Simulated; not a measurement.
# What goes wrong in a band-gap calculation: FeAs2 (Lollingite), part 2 of 2

How do typical input mistakes show in the output? The test case is FeAs2 (Lollingite).

DFT, LDA, plane waves, PAW.

So far. Step 2 (The sound run: LDA bands): The gap is indirect, with the least direct gap 0.19 eV higher. The pressure of -9 GPa says that this functional would shrink the cell; it is kept.

### 5. Faulty input 3

Contents of input.yaml:

```yaml
crystal:
  lattice:
    - [5.3012, 0.0, 0.0]
    - [0.0, 5.9858, 0.0]
    - [0.0, 0.0, 2.8822]
  atoms:
    - { symbol: Fe, position: [0.0, 0.0, 0.0] }
    - { symbol: Fe, position: [0.5, 0.5, 0.5] }
    - { symbol: As, position: [0.1763, 0.3624, 0.0] }
    - { symbol: As, position: [0.8237, 0.6376, 0.0] }
    - { symbol: As, position: [0.6763, 0.1376, 0.5] }
    - { symbol: As, position: [0.3237, 0.8624, 0.5] }
kpoints:
  mp_grid: { grid: [4, 4, 8] }
  band_path:
    path:
      - [0.0, 0.0, 0.0]
      - [0.5, 0.0, 0.0]
      - [0.5, 0.5, 0.0]
      - [0.0, 0.5, 0.0]
      - [0.0, 0.0, 0.5]
      - [0.5, 0.0, 0.5]
      - [0.5, 0.5, 0.5]
      - [0.0, 0.5, 0.5]
      - [0.0, 0.5, 0.2]
      - [0.0, 0.0, 0.3]
      - [0.0, 0.25, 0.25]
    npoints: 1
hamiltonian:
  xc: lda
scf:
  occupations: { method: fermi_dirac, width: 1.0 }
  n_extra_bands: 20
output:
  eigenvalues: true
  forces: true
  stress: true
  write_density: true
  write_potential: true
  elf: true
  volumetric_format: npy
```

Command:

```console
$ dft run input.yaml --threads 3 --pin off --max-ram 92160MiB --backend cuda --events-out ev --progress --plain --runs-dir out --devices 1 --max-vram 13GiB
```

Numbers of over 12 decimals in the logs are rounded to 6 here.

What it wrote:

```text
[...]
GPUs: using 1 of 1 available (devices: 1).
[...]
GPU FFT provider: cuFFT
GPU libraries: cuBLAS 13.8.2, cuFFT 12.4.0, cuSOLVER 12.3.4
Crystal: 6 atoms, lattice volume = 91.458 Å³
Basis set: ecut = 420 eV, 1781 PW (Γ)
Bands: 66, of which v1, the nominal top of the filled ones, is band 46 counted from 1 (45 counted from 0)
Symmetry: 8 space group operations
[...]
k-points: 45 of 128
[...]
GPU buffer pool allocated for 32400 grid points (all kernels)
[...]
SCF iter   1: F=—  HF=-27943.357350 eV  |F-HF|=—  |Δ(HF+E_count)|=         —  Δρ=3.76e-2  dr2=5.14e-1  ethr=1.77e-3  ⟨swp⟩=5.9  Hψ=10432  notcnv=0
[...]
SCF iter   8: F=-27943.167920 eV  HF=-27943.167920 eV  |F-HF|=8.13e-8  |Δ(HF+E_count)|=   1.95e-7  Δρ=1.17e-5  dr2=9.49e-8  ethr=1.09e-10  ⟨swp⟩=10.5  Hψ=27750  notcnv=0
SCF 1 converged in 8 iterations: F = -27943.167920 eV  dr2 = 9.49e-8
[...]
SCF converged after 8 iterations
Free energy (F): -27943.167920 eV
[...]
Internal energy: -27929.967452 eV  (E = F + TS)
E sigma→0 (E₀):  -27936.567686 eV
Entropy (-TS):   -13.200468 eV (-2200.078 meV/atom)
Fermi energy:    14.935033 eV
[...]
--- Forces (eV/Å), atoms counted from 1 ---
  atom   1  Fe     0.00000000    -0.00000000     0.00000000
  atom   2  Fe     0.00000000     0.00000000     0.00000000
  atom   3  As     0.11930375    -0.00087740     0.00000000
  atom   4  As    -0.11930375     0.00087740     0.00000000
  atom   5  As     0.11930375     0.00087740     0.00000000
  atom   6  As    -0.11930375    -0.00087740     0.00000000
  max |Σ_I F_I| component: 2.17e-19 eV/Å
--- Stress (GPa, compression-positive) ---
        7.521404       0.000000       0.000000
        0.000000       7.728356       0.000000
        0.000000       0.000000       8.229444
  P = ⅓ Tr σ = 7.8264 GPa (78.264 kbar)
--- Band table (eV; the first three rows and the last of 45) ---
  k-point 0: bands = [... 42 lower, 13.5046, 13.8712, 13.9555, 14.0131, 15.7094, 16.7863, 18.4680, 19.0396, ... 16 higher]
  k-point 1: bands = [... 42 lower, 13.4786, 13.7525, 13.7883, 13.8857, 15.2456, 15.8658, 17.3096, 18.1885, ... 16 higher]
  k-point 2: bands = [... 42 lower, 13.4027, 13.4938, 13.5133, 13.6839, 14.5672, 15.3790, 15.7739, 16.6756, ... 16 higher]
  k-point 44: bands = [... 42 lower, 13.2494, 13.2494, 14.1571, 14.1571, 14.9256, 14.9256, 16.6679, 16.6679, ... 16 higher]
```

Run time: 8.2 s. Hardware: 1 × NVIDIA H100 80GB HBM3 (shared by 6 runs) with 3 threads of AMD EPYC 7R13 (Zen 3), shared host; peak memory 0.99 GiB; 10 s of CPU time.

It printed:

| Quantity | Value |
| --- | --- |
| Fermi energy | 14.94 eV |
| pressure | 7.826 GPa |
| gap | 0.4101 eV |
| least direct gap | 0.6905 eV |

What is the fault?

The run ended normally, though the input holds a fault or crude settings.

The fault: smearing of electronvolts. Such a width moves electrons across the gap and changes the density. The gap by band count reads 0.41 eV against 0.24 eV.

### 6. Faulty input 4

input.yaml, the sections that differ from step 5:

```yaml
kpoints:
  mp_grid: { grid: [3, 3, 3] }
scf:
  occupations: { method: fermi_dirac, width: 0.02 }
  n_extra_bands: 6
output:
  eigenvalues: true
  forces: true
  stress: true
# crystal, hamiltonian: as in step 5
```

What it wrote:

```text
[...]
GPUs: using 1 of 1 available (devices: 1).
[...]
GPU FFT provider: cuFFT
GPU libraries: cuBLAS 13.8.2, cuFFT 12.4.0, cuSOLVER 12.3.4
Crystal: 6 atoms, lattice volume = 91.458 Å³
Basis set: ecut = 420 eV, 1781 PW (Γ)
Bands: 52, of which v1, the nominal top of the filled ones, is band 46 counted from 1 (45 counted from 0)
Symmetry: 8 space group operations
[...]
k-points: 8 of 27
[...]
GPU buffer pool allocated for 32400 grid points (all kernels)
[...]
SCF iter   1: F=—  HF=-27937.200365 eV  |F-HF|=—  |Δ(HF+E_count)|=         —  Δρ=1.32e-2  dr2=1.05e-1  ethr=1.77e-3  ⟨swp⟩=6.1  Hψ=1437  notcnv=0
[...]
SCF iter   8: F=-27937.182957 eV  HF=-27937.182957 eV  |F-HF|=1.72e-8  |Δ(HF+E_count)|=   3.41e-8  Δρ=7.09e-6  dr2=2.35e-8  ethr=1.09e-10  ⟨swp⟩=7.5  Hψ=1738  notcnv=0
SCF 1 converged in 8 iterations: F = -27937.182957 eV  dr2 = 2.35e-8
[...]
SCF converged after 8 iterations
Free energy (F): -27937.182957 eV
[...]
Internal energy: -27937.182934 eV  (E = F + TS)
E sigma→0 (E₀):  -27937.182945 eV
Entropy (-TS):   -0.000022 eV (-0.004 meV/atom)
Fermi energy:    14.294597 eV
[...]
--- Forces (eV/Å), atoms counted from 1 ---
  atom   1  Fe     0.00000000     0.00000000     0.00000000
  atom   2  Fe     0.00000000     0.00000000     0.00000000
  atom   3  As     0.36663064    -0.13363446     0.00000000
  atom   4  As    -0.36663064     0.13363446     0.00000000
  atom   5  As     0.36663064     0.13363446     0.00000000
  atom   6  As    -0.36663064    -0.13363446     0.00000000
  max |Σ_I F_I| component: 5.55e-17 eV/Å
--- Stress (GPa, compression-positive) ---
      -10.127669       0.000000       0.000000
        0.000000      -8.625013       0.000000
        0.000000       0.000000      -9.093223
  P = ⅓ Tr σ = -9.2820 GPa (-92.820 kbar)
--- Band table (eV; the first three rows and the last of 8) ---
  k-point 0: bands = [... 42 lower, 13.6301, 13.9823, 14.0549, 14.1371, 15.7959, 16.7222, 18.4340, 18.9710, ... 2 higher]
  k-point 1: bands = [... 42 lower, 13.2742, 13.4512, 13.5354, 13.8758, 14.4515, 14.8366, 15.8167, 15.9951, ... 2 higher]
  k-point 2: bands = [... 42 lower, 13.8004, 13.9641, 14.0187, 14.0470, 16.0679, 16.6331, 17.2717, 17.5518, ... 2 higher]
  k-point 7: bands = [... 42 lower, 13.3070, 13.3506, 13.7865, 13.9966, 14.7083, 15.0281, 15.7423, 16.4011, ... 2 higher]
```

Elapsed: 8.2 s, on 1 × NVIDIA H100 80GB HBM3 (shared by 6 runs) with 3 threads; peak memory 0.93 GiB.

It printed:

- Fermi energy: 14.29 eV
- pressure: -9.282 GPa
- gap: 0.3144 eV
- least direct gap: 0.4873 eV

Q: What is wrong here?

The run ended normally, though the input holds a fault or crude settings.

The fault: gap read off a coarse mesh, no band path. The gap is then the least over a few points, which may miss the edges; the density is rough too. The gap by band count reads 0.31 eV against 0.24 eV.

### 7. Summary of results

```yaml
sound_run: gap 0.24 eV
a_charged_cell: converged
cutoff_far_too_low: converged, gap -3.61 eV
smearing_of_electronvolts: converged, gap 0.41 eV
gap_read_off_a_coarse_mesh_no_band_path: converged, gap 0.31 eV
```

In words: 3 of the 4 faulty inputs ran to the end and printed a gap: a normal exit is no proof of a sound input, and warnings, forces and pressure in the log are worth a look.

[Paths, hosts, dates, memory and timing lines, banners, echoed tables and standing remarks are left out of the program output.]

[Logs are printed without paths, hosts, clocks, repeated set-up lines and the standing remarks that a program may print on its own settings, such as how far it seeks lower states.]

[Runs of the session that timed out or met a known fault of the program may be left out.]

[Cells called generated may have been cut or substituted from an entry of the Crystallography Open Database or the Materials Project.]

[Hosts, paths, dates, database ids (printed as entryN), source tags and the programs' standing remarks are cut or masked in the printed files.]
